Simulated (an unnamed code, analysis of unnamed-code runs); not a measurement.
# A hop of F in SrClF (P4/nmm), charge +1, part 3 of 4

Wanted: path and barrier of a jump of F in SrClF (P4/nmm) at charge +1. The case: V_F hop (2.9 Å), in a cell of 48 host atoms with 1 F taken out.

unnamed code; plane-wave PAW DFT, PBEsol; nudged elastic band between two relaxed defect structures at fixed charge in a uniform background.

So far, barrier forward (eV): step 4 (nudged elastic band, charge +1) 0.583.

### Step 5. Single point at the start point, PBEsol, denser k-mesh

Three single points on a mesh of more k-points (start, top, end) test the sampling. The start is shown; top and end are run alike.

This step: plane-wave PAW DFT, PBEsol; single point of a defect supercell on a structure of the PBEsol path.

qp1.start.mesh/input.yaml

```yaml
crystal:
  lattice:
    - [8.17044219, 0.0, 0.0]
    - [0.0, 8.17044219, 0.0]
    - [0.0, 0.0, 13.82639926]
  atoms:
    - { symbol: Sr, position: [-0.00041988, 0.25311661, 0.40057558] }
    - { symbol: Sr, position: [0.24942766, 0.00050273, 0.09947602] }
[... 8 atom lines left out ...]
    - { symbol: F, position: [0.25882884, 0.25982444, 0.49974714] }
[... 8 atom lines left out ...]
    - { symbol: Sr, position: [0.23476411, 0.50055098, 0.61024421] }
[... 3 atom lines left out ...]
    - { symbol: F, position: [-0.00038302, 0.50054381, 0.50140424] }
    - { symbol: Sr, position: [0.49959442, 0.23570763, 0.38927811] }
[... 6 atom lines left out ...]
    - { symbol: Sr, position: [0.74699443, 0.00055536, 0.59892985] }
[... 1 atom line left out ...]
    - { symbol: Cl, position: [0.49963798, 0.26728361, 0.67085028] }
    - { symbol: F, position: [0.74037358, 0.25980178, 0.49973724] }
    - { symbol: F, position: [0.49958897, 0.00057931, 0.49806049] }
[... 2 atom lines left out ...]
    - { symbol: Cl, position: [0.73280635, 0.50058353, 0.32863479] }
[... 4 atom lines left out ...]
    - { symbol: Sr, position: [0.76447348, 0.50056435, 0.61026287] }
[... 2 atom lines left out ...]
    - { symbol: F, position: [0.74036441, 0.74127376, 0.49975244] }
total_charge: 1
basis:
  ecutwfc: 420
  xc_grid: 2
hamiltonian:
  xc: pbesol
kpoints:
  mp_grid: { grid: [2, 2, 2], shift: [0.5, 0.5, 0.5] }
scf:
  occupations: { method: fixed }
  max_iter: 100
output:
  forces: true
  eigenvalues: true
checkpoint:
  write: "../qp1.start.mesh.run"
  compress: false
  write_wavefunctions: false
  write_every: 100000
```

On the command line:

```sh
> dft run input.yaml --threads 4 --pin off --max-ram 7536MiB --backend cpu --events-out ev --progress --plain --runs-dir out
```

Numbers of over 12 decimals in the logs are rounded to 6 here.

The program printed:

```text
[...]
Crystal: 47 atoms, lattice volume = 922.997 Å³
Basis set: ecut = 420 eV, 18095 PW (Γ), exchange–correlation on 120×120×192 points (8 copies of the dense FFT grid, shifted against one another)
Bands: 235, of which v1, the nominal top of the filled ones, is band 188 counted from 1 (187 counted from 0)
Symmetry: 1 space group operations
[...]
k-points: 4 of 8 (time reversal used)
[...]
SCF iter   1: F=—  HF=-84973.436910 eV  |F-HF|=—  |Δ(HF+E_count)|=         —  Δρ=5.16e-3  dr2=3.64e-1  ethr=1.77e-3  ⟨swp⟩=6.2  Hψ=4237  notcnv=0  defer=180
[...]
SCF iter   3: F=—  HF=-84973.327573 eV  |F-HF|=—  |Δ(HF+E_count)|=   1.18e-2  Δρ=1.02e-3  dr2=1.07e-2  ethr=1.41e-5  ⟨swp⟩=4.0  Hψ=1408  notcnv=0  defer=112
[...]
E sigma→0 (E₀):  -84973.328420 eV
Fermi energy:    4.632287 eV
[...]
--- Forces (eV/Å), atoms counted from 1 ---
  atom   1  Sr     0.00009065     0.00215344     0.02216430
  atom   2  Sr    -0.01081646     0.00013609    -0.03191609
  [... 8 atoms left out ...]
  atom  11  F      0.00347504     0.00239943     0.00118507
  [... 12 atoms left out ...]
  atom  24  F     -0.00050512    -0.00028896     0.00978565
  atom  25  Sr     0.00048431     0.01513905     0.02544855
  [... 6 atoms left out ...]
  atom  32  Sr    -0.00111082     0.00002577    -0.02193787
  [... 1 atom left out ...]
  atom  34  Cl    -0.00054790    -0.02718543    -0.00173995
  atom  35  F     -0.00376140     0.00352780     0.00107481
  atom  36  F      0.00009020    -0.00103809    -0.00630169
  [... 2 atoms left out ...]
  atom  39  Cl     0.02819647    -0.00073418     0.00243773
  [... 4 atoms left out ...]
  atom  44  Sr    -0.01483657    -0.00116864    -0.02792876
  [... 2 atoms left out ...]
  atom  47  F     -0.00403033    -0.00217227     0.00060233
  max |Σ_I F_I| component: 2.14e-7 eV/Å
--- Band table (eV) ---
[...]
[... further k-points left out ...]
[key lines of the parts left out:]
SCF converged after 9 iterations
Free energy (F): -84973.328420 eV
```

The job ended after 20 s (4 threads of Intel Xeon 6975P-C (Granite Rapids), shared host; peak memory 3.7 GiB).

Numbers from this step:

```
free energy : -84973.3284 eV
```

### Step 6. Barrier from single points, PBEsol, denser k-mesh

Analysis of the runs above: barrier from PBEsol single points on the PBEsol path.

It gives:

```
barrier forward  : 0.5879 eV
barrier backward : 0.5877 eV
end less start   : 1.44e-4 eV
```

This gives 0.588 eV against the band's 0.583 eV (backward 0.588 against 0.583 eV), so the sampling was enough for this path.

### Step 7. Single point at the start point, HSE06

A whole band with exact exchange would cost too much, so three single points on the path found stand in. The start is shown; top and end are run alike.

This step: plane-wave PAW DFT, HSE06; single point of a defect supercell on a structure of the PBEsol path.

qp1.start.hse06/input.yaml, as its differences from qp1.start.mesh/input.yaml of step 5:

```diff
@@ -32,5 +32,5 @@
 hamiltonian:
-  xc: pbesol
+  xc: hse06
 kpoints:
-  mp_grid: { grid: [2, 2, 2], shift: [0.5, 0.5, 0.5] }
+  mp_grid: { grid: [1, 1, 1] }
 scf:
@@ -42,3 +42,3 @@
 checkpoint:
-  write: "../qp1.start.mesh.run"
+  write: "../qp1.start.hse06.run"
   compress: false
```

The program printed:

```text
[...]
exact exchange: scf.exx.singularity resolves to wigner_seitz, which cuts the screened interaction at the faces of the exchange supercell's Wigner-Seitz cell, so that each pair interacts once, at the shortest of its separations (the periodic images that this [...]
[...]
davidson cushion auto → on  (no smearing: the cushion is to keep the highest requested band from converging to the state above it; pin scf.eigensolver.cushion to override)
Crystal: 47 atoms, lattice volume = 922.997 Å³
Basis set: ecut = 420 eV, 18095 PW (Γ), exchange–correlation on 120×120×192 points (8 copies of the dense FFT grid, shifted against one another)
Bands: 235, of which v1, the nominal top of the filled ones, is band 188 counted from 1 (187 counted from 0)
Symmetry: 1 space group operations
[...]
k-points: 1
[...]
SCF iter   1: F=—  HF=-86221.084926 eV  |F-HF|=—  |Δ(HF+E_count)|=         —  Δρ=5.37e-3  dr2=2.84e-1  ethr=1.77e-3  ⟨swp⟩=18.0  Hψ=1336  notcnv=0
[...]
Free energy (F): -86273.881923 eV
[...]
Internal energy: -86273.881923 eV  (E = F + TS)
E sigma→0 (E₀):  -86273.881923 eV
Fermi energy:    3.777982 eV
[...]
--- Forces (eV/Å), atoms counted from 1 ---
  atom   1  Sr     0.00009778     0.00401193    -0.03176267
  atom   2  Sr    -0.01530315     0.00016212     0.02653665
  [... 8 atoms left out ...]
  atom  11  F      0.01456819     0.01342446     0.00129330
  [... 12 atoms left out ...]
  atom  24  F     -0.00053742    -0.00032933     0.00123863
  atom  25  Sr     0.00052367     0.04186006    -0.00525905
  [... 6 atoms left out ...]
  atom  32  Sr    -0.00291621     0.00001599     0.03206336
  [... 1 atom left out ...]
  atom  34  Cl    -0.00057115    -0.00074142    -0.00211211
  atom  35  F     -0.01487927     0.01465482     0.00114710
  atom  36  F      0.00009477    -0.00111523     0.00241918
  [... 2 atoms left out ...]
  atom  39  Cl     0.00177405    -0.00075733     0.00291849
  [... 4 atoms left out ...]
  atom  44  Sr    -0.04153070    -0.00122545     0.00266500
  [... 2 atoms left out ...]
  atom  47  F     -0.01518374    -0.01317629     0.00066226
  max |Σ_I F_I| component: 2.33e-5 eV/Å
--- Band table (eV) ---
[...]
```

It took 51 s on 4 threads; peak memory 2 GiB; 2.7 min of CPU time.

This step gave:

```yaml
free_energy: -86273.8819 eV
```

### Step 8. Barrier from single points, HSE06

Analysis of the runs above: barrier from HSE06 single points on the PBEsol path.

It gives:

* barrier forward: 0.6226 eV
* barrier backward: 0.6222 eV
* end less start: 4.28e-4 eV

This gives 0.623 eV against the band's 0.583 eV.

### Step 9. Single point at the top of the path, PBEsol

A single point at the top of the band gives the levels near the gap and the populations there.

This step: plane-wave PAW DFT, PBEsol; single point of a defect supercell on a structure of the PBEsol path.

qp1.top.probe/input.yaml

```yaml
crystal:
  lattice:
    - [8.17044219, 0.0, 0.0]
    - [0.0, 8.17044219, 0.0]
    - [0.0, 0.0, 13.82639926]
  atoms:
    - { symbol: Sr, position: [0.00813368, 0.25754111, 0.39278117] }
    - { symbol: Sr, position: [0.24871757, 9.067e-05, 0.09895149] }
[... 8 atom lines left out ...]
    - { symbol: F, position: [0.25321704, 0.25651233, 0.49779788] }
[... 8 atom lines left out ...]
    - { symbol: Sr, position: [0.24194198, 0.49389947, 0.60656099] }
[... 3 atom lines left out ...]
    - { symbol: F, position: [-0.00408572, 0.49536083, 0.50156758] }
    - { symbol: Sr, position: [0.48774784, 0.23912838, 0.38175298] }
[... 6 atom lines left out ...]
    - { symbol: Sr, position: [0.74252285, -0.00667465, 0.60655818] }
[... 1 atom line left out ...]
    - { symbol: Cl, position: [0.49594619, 0.24731726, 0.68292264] }
    - { symbol: F, position: [0.62341547, 0.3747445, 0.50097238] }
    - { symbol: F, position: [0.50512398, 0.00458838, 0.49780381] }
[... 2 atom lines left out ...]
    - { symbol: Cl, position: [0.75091228, 0.50229452, 0.31745889] }
[... 4 atom lines left out ...]
    - { symbol: Sr, position: [0.76232807, 0.51371033, 0.61758018] }
[... 2 atom lines left out ...]
    - { symbol: F, position: [0.74397011, 0.74728528, 0.50157797] }
total_charge: 1
basis:
  ecutwfc: 420
  xc_grid: 2
hamiltonian:
  xc: pbesol
kpoints:
  mp_grid: { grid: [1, 1, 1] }
scf:
  occupations: { method: fixed }
  max_iter: 100
output:
  forces: true
  eigenvalues: true
  eigenstates: { localisation: true }
  populations: true
  write_density: true
  write_potential: true
  volumetric_format: npy
  elf: true
checkpoint:
  write: "../qp1.top.probe.run"
  compress: false
  write_wavefunctions: false
  write_every: 100000
```

The program printed:

```text
[...]
Crystal: 47 atoms, lattice volume = 922.997 Å³
Basis set: ecut = 420 eV, 18095 PW (Γ), exchange–correlation on 120×120×192 points (8 copies of the dense FFT grid, shifted against one another)
Bands: 235, of which v1, the nominal top of the filled ones, is band 188 counted from 1 (187 counted from 0)
Symmetry: 1 space group operations
[...]
k-points: 1
[...]
SCF iter   1: F=—  HF=-84972.179022 eV  |F-HF|=—  |Δ(HF+E_count)|=         —  Δρ=4.73e-3  dr2=2.69e-1  ethr=1.77e-3  ⟨swp⟩=5.0  Hψ=933  notcnv=0  defer=45
[...]
SCF iter   8: F=-84972.100111 eV  HF=-84972.100111 eV  |F-HF|=4.09e-8  |Δ(HF+E_count)|=   8.11e-7  Δρ=2.89e-6  dr2=7.22e-8  ethr=2.66e-11  ⟨swp⟩=26.0  Hψ=3033  notcnv=0
SCF 1 converged in 8 iterations: F = -84972.100111 eV  dr2 = 7.22e-8
[...]
SCF converged after 8 iterations
Free energy (F): -84972.100111 eV
[...]
[... 1 atom left out ...]
  atom  34  Cl     0.00366133     0.00382177     0.00770101
  atom  35  F      0.01253185     0.01204788    -0.01374821
  atom  36  F     -0.00544628     0.00418496    -0.00091561
  [... 2 atoms left out ...]
  atom  39  Cl     0.00557973     0.00563872     0.00129552
  [... 4 atoms left out ...]
  atom  44  Sr    -0.01131767    -0.01139410     0.00623708
  [... 2 atoms left out ...]
  atom  47  F     -0.00061974     0.00450405    -0.00408987
  max |Σ_I F_I| component: 7.04e-6 eV/Å
--- Band table (eV) ---
[...]
--- Löwdin populations: 47 sites ---
  site symbol       q [e]
     0     Sr      8.3096
     1     Sr      8.3089
  [... 8 atoms left out ...]
    10      F      7.7714
  [... 12 atoms left out ...]
    23      F      7.7715
    24     Sr      8.3134
  [... 6 atoms left out ...]
    31     Sr      8.3096
  [... 1 atom left out ...]
    33     Cl      7.7000
    34      F      7.7767
    35      F      7.7714
  [... 2 atoms left out ...]
    38     Cl      7.7001
  [... 4 atoms left out ...]
    43     Sr      8.3128
  [... 2 atoms left out ...]
    46      F      7.7715
  spilling = 0.008703 (of n_electrons = 376.000000)
[key lines of the parts left out:]
Fermi energy:    4.931959 eV
```

The job ended after 4.6 s (4 threads; peak memory 1 GiB).

This step gave:

- free energy: -84972.1001 eV

From eigenstates.tsv, first k-point; energies on the run's zero. The participation number counts the atoms that a state is spread over, of 47; bands count from 0.

```tsv
spin	band	energy (eV)	occupation	participation	largest share on	share
both	182	4.581	2.00	18.0	Cl45	0.08
both	183	4.651	2.00	13.8	Cl39	0.11
both	184	4.690	2.00	15.2	Cl16	0.16
both	185	4.695	2.00	10.3	Cl9	0.20
both	186	4.710	2.00	14.9	Cl34	0.11
both	187	4.932	2.00	6.4	Cl34	0.26
both	188	10.096	0.00	24.9	Sr37	0.07
both	189	10.321	0.00	24.8	F35	0.11
both	190	10.676	0.00	23.2	Sr44	0.09
both	191	11.088	0.00	33.8	Sr2	0.04
both	192	11.440	0.00	31.5	Sr1	0.06
```

Under PBEsol at the zone centre alone, the highest filled state is spread over 6 of 47 atoms, and the lowest empty one, 5.16 eV above it, is spread over 25 of 47 atoms.

Löwdin populations of the atoms near the centre, and their excess over far atoms of the same element, which can also hold differences between inequivalent host sites (the log counts sites from 0):

```tsv
atom	distance from the centre (Å)	electrons	excess
F35	0.02	7.777	0.006
Sr25	2.27	8.313	0.006
Sr44	2.28	8.313	0.005
Cl39	2.92	7.700	-0.002
Cl34	2.93	7.700	-0.003
F36	3.18	7.771	0.001
F24	3.19	7.771	0.001
F11	3.19	7.771	0.001
```

ELF in the ab plane at fractional z = 0.500, through the centre, with atoms of F within 0.45 Å of it. It is the smooth field of the valence electrons, not physical close to the nuclei.

Ten even steps from '_' (0.01) to '@' (0.80), each cell a mean:
```
@@@@**..________..##@@@@@@@@++________..**@@@@
@@##--____________==%%@@@@##::__________::##@@
--::____..::::::____--====::__..--==--..__::--
______..++%%%%##--__________..++%%@@%%==______
______==@@@@@@@@##..________--%%@@@@@@%%::____
..____++@@%%**@@%%::________++@@%%**@@@@--____
______==@@@@%%@@%%::________==@@@@%%@@%%::____
______::##@@@@@@**..________::##@@@@%%++..____
==--..__::++++++--____________::====--..__::==
@@%%==__________________________________::##@@
%%@@##::________________..::::..________++@@@@
**@@%%::______________::==**##**--____..**@@%%
@@@@**..______________--##@@@@@@##::____++@@@@
@@##--____..::..______++@@@@##@@@@++____--**%%
::..__..++%%%%##--____==@@@@**%%@@**..____..::
______==@@@@@@@@**..__::##@@@@@@%%++..________
____..**@@####@@%%::____--**%%##**--__________
____..**@@%%%%@@##..______..----::..__________
______--%%@@@@%%++____________________________
==::____--++++--..__::----::____________..--==
@@##--____________--##%%%%##--________..==%%@@
@@@@**..________..**@@@@@@@@++..______..**@@@@
##@@##..__....__..%%@@####@@**..______..##@@##
```
Columns run along a (8.2 Å), rows up along b (8.2 Å). Atoms in or near the plane, at fractional coordinates: F at (0.25, 0.26), F at (0.99, 0.01), F at (0.26, 0.74), F at (0.00, 0.50), F at (0.62, 0.37), F at (0.51, 0.00), F at (0.74, 0.75).

Electrostatic potential energy in the ab plane at fractional z = 0.500, through the centre, with atoms of F within 0.45 Å of it. With pseudopotentials it is smooth inside the atoms' cores, unlike the true potential.

Ten even steps from '_' (-37 eV) to '@' (11 eV), each cell a mean:
```
..**@@@@@@%%%%@@@@@@==....**@@@@@@@@@@@@@@**..
##@@@@@@@@@@@@@@@@@@@@**##@@@@@@@@@@@@@@@@@@%%
@@@@@@@@@@@@@@@@@@@@@@@@@@@@@@@@@@@@@@@@@@@@@@
@@@@@@@@@@%%%%@@@@@@@@@@@@@@@@@@%%##@@@@@@@@@@
%%@@@@@@%%::..++@@@@@@@@@@@@@@%%::..--@@@@@@@@
%%@@@@@@++____::%%@@@@@@@@@@@@**____..%%@@@@%%
@@@@@@@@##..__--@@@@@@@@@@@@@@%%::..--@@@@@@@@
@@@@@@@@@@****%%@@@@@@@@@@@@@@@@%%##%%@@@@@@@@
@@@@@@@@@@@@@@@@@@@@@@@@@@@@@@@@@@@@@@@@@@@@@@
**%%@@@@@@@@@@@@@@@@@@@@@@@@@@@@@@@@@@@@@@@@##
__==@@@@@@@@@@@@@@@@@@@@@@@@@@@@@@@@@@@@@@**..
__::%%@@@@@@@@@@@@@@@@@@@@@@@@@@@@@@@@@@@@++__
..++@@@@@@@@@@@@@@@@@@@@@@##==**@@@@@@@@@@##::
%%@@@@@@@@@@@@@@@@@@@@@@%%::__..##@@@@@@@@@@%%
@@@@@@@@@@@@@@@@@@@@@@@@%%..__..**@@@@@@@@@@@@
@@@@@@@@##--::**@@@@@@@@@@**--++@@@@@@@@@@@@@@
@@@@@@@@==____--@@@@@@@@@@@@@@@@@@@@@@@@@@@@@@
@@@@@@@@++____==@@@@@@@@@@@@@@@@@@@@@@@@@@@@@@
@@@@@@@@@@++++%%@@@@@@@@@@@@@@@@@@@@@@@@@@@@@@
@@@@@@@@@@@@@@@@@@@@@@@@@@@@@@@@@@@@@@@@@@@@@@
##@@@@@@@@@@@@@@@@@@@@%%%%@@@@@@@@@@@@@@@@@@##
..++@@@@@@@@@@@@@@@@++::::##@@@@@@@@@@@@@@**..
__--@@@@@@%%%%@@@@@@::____==@@@@@@@@@@@@@@==__
```
Columns run along a (8.2 Å; values clipped at the 3rd and 97th percentile), rows up along b (8.2 Å). Atoms in or near the plane, at fractional coordinates: F at (0.25, 0.26), F at (0.99, 0.01), F at (0.26, 0.74), F at (0.00, 0.50), F at (0.62, 0.37), F at (0.51, 0.00), F at (0.74, 0.75).

Valence density in the ab plane at fractional z = 0.500, through the centre, with atoms of F within 0.45 Å of it. It is the smooth field of the valence electrons, not physical close to the nuclei.

Ten steps, logarithmic in the rise over the least value, from '_' (0 e/Å³) to '@' (12 e/Å³), each cell a mean:
```
%%++--..________..--**%%%%++::..______..::++%%
==--..____________::==++++--..__________..--==
::..____........__....::::........::....__..::
______..::====--..__________..::==++==::..____
______::==##%%**--..________::==##%%##--..____
..__..::**@@@@%%==..________::++%%@@%%==::____
______::++%%@@##--..________::==##%%##==..____
..____..--++**==::__________..::==++==::..__..
::....__..::::....____________....::....__..::
++==::__________________________________..--++
@@##--..____________________..__________::++%%
@@##==..________________..::--::..______::**@@
%%**--..______________..::++**++--..____::++##
==--..__........______..==##@@%%++::____..::==
....__..::----::..____..==%%@@%%++::______....
______::==####++::____..--**##**==..__________
____..--**@@@@##--..____..------..____________
____..::**@@@@##--..______......______________
______..--****==::____________________________
::..__....::::::..__........______________..::
++--..____....____..--====--..__________..--++
%%**--..________..--**%%##++::________..::++%%
@@##--..__....__..--##@@@@**--..______..--##@@
```
Columns run along a (8.2 Å), rows up along b (8.2 Å). Atoms in or near the plane, at fractional coordinates: F at (0.25, 0.26), F at (0.99, 0.01), F at (0.26, 0.74), F at (0.00, 0.50), F at (0.62, 0.37), F at (0.51, 0.00), F at (0.74, 0.75).

The distance between the highest filled and the lowest empty level goes from 4.91 eV at the start to 5.16 eV at the top.

[end of part 3 of 4]

[Logs are printed without paths, hosts, clocks, repeated set-up lines and the standing remarks that a program may print on its own settings, such as how far it seeks lower states.]

[Hosts, paths, dates, database ids (printed as entryN), source tags and the programs' standing remarks are cut or masked in the printed files.]
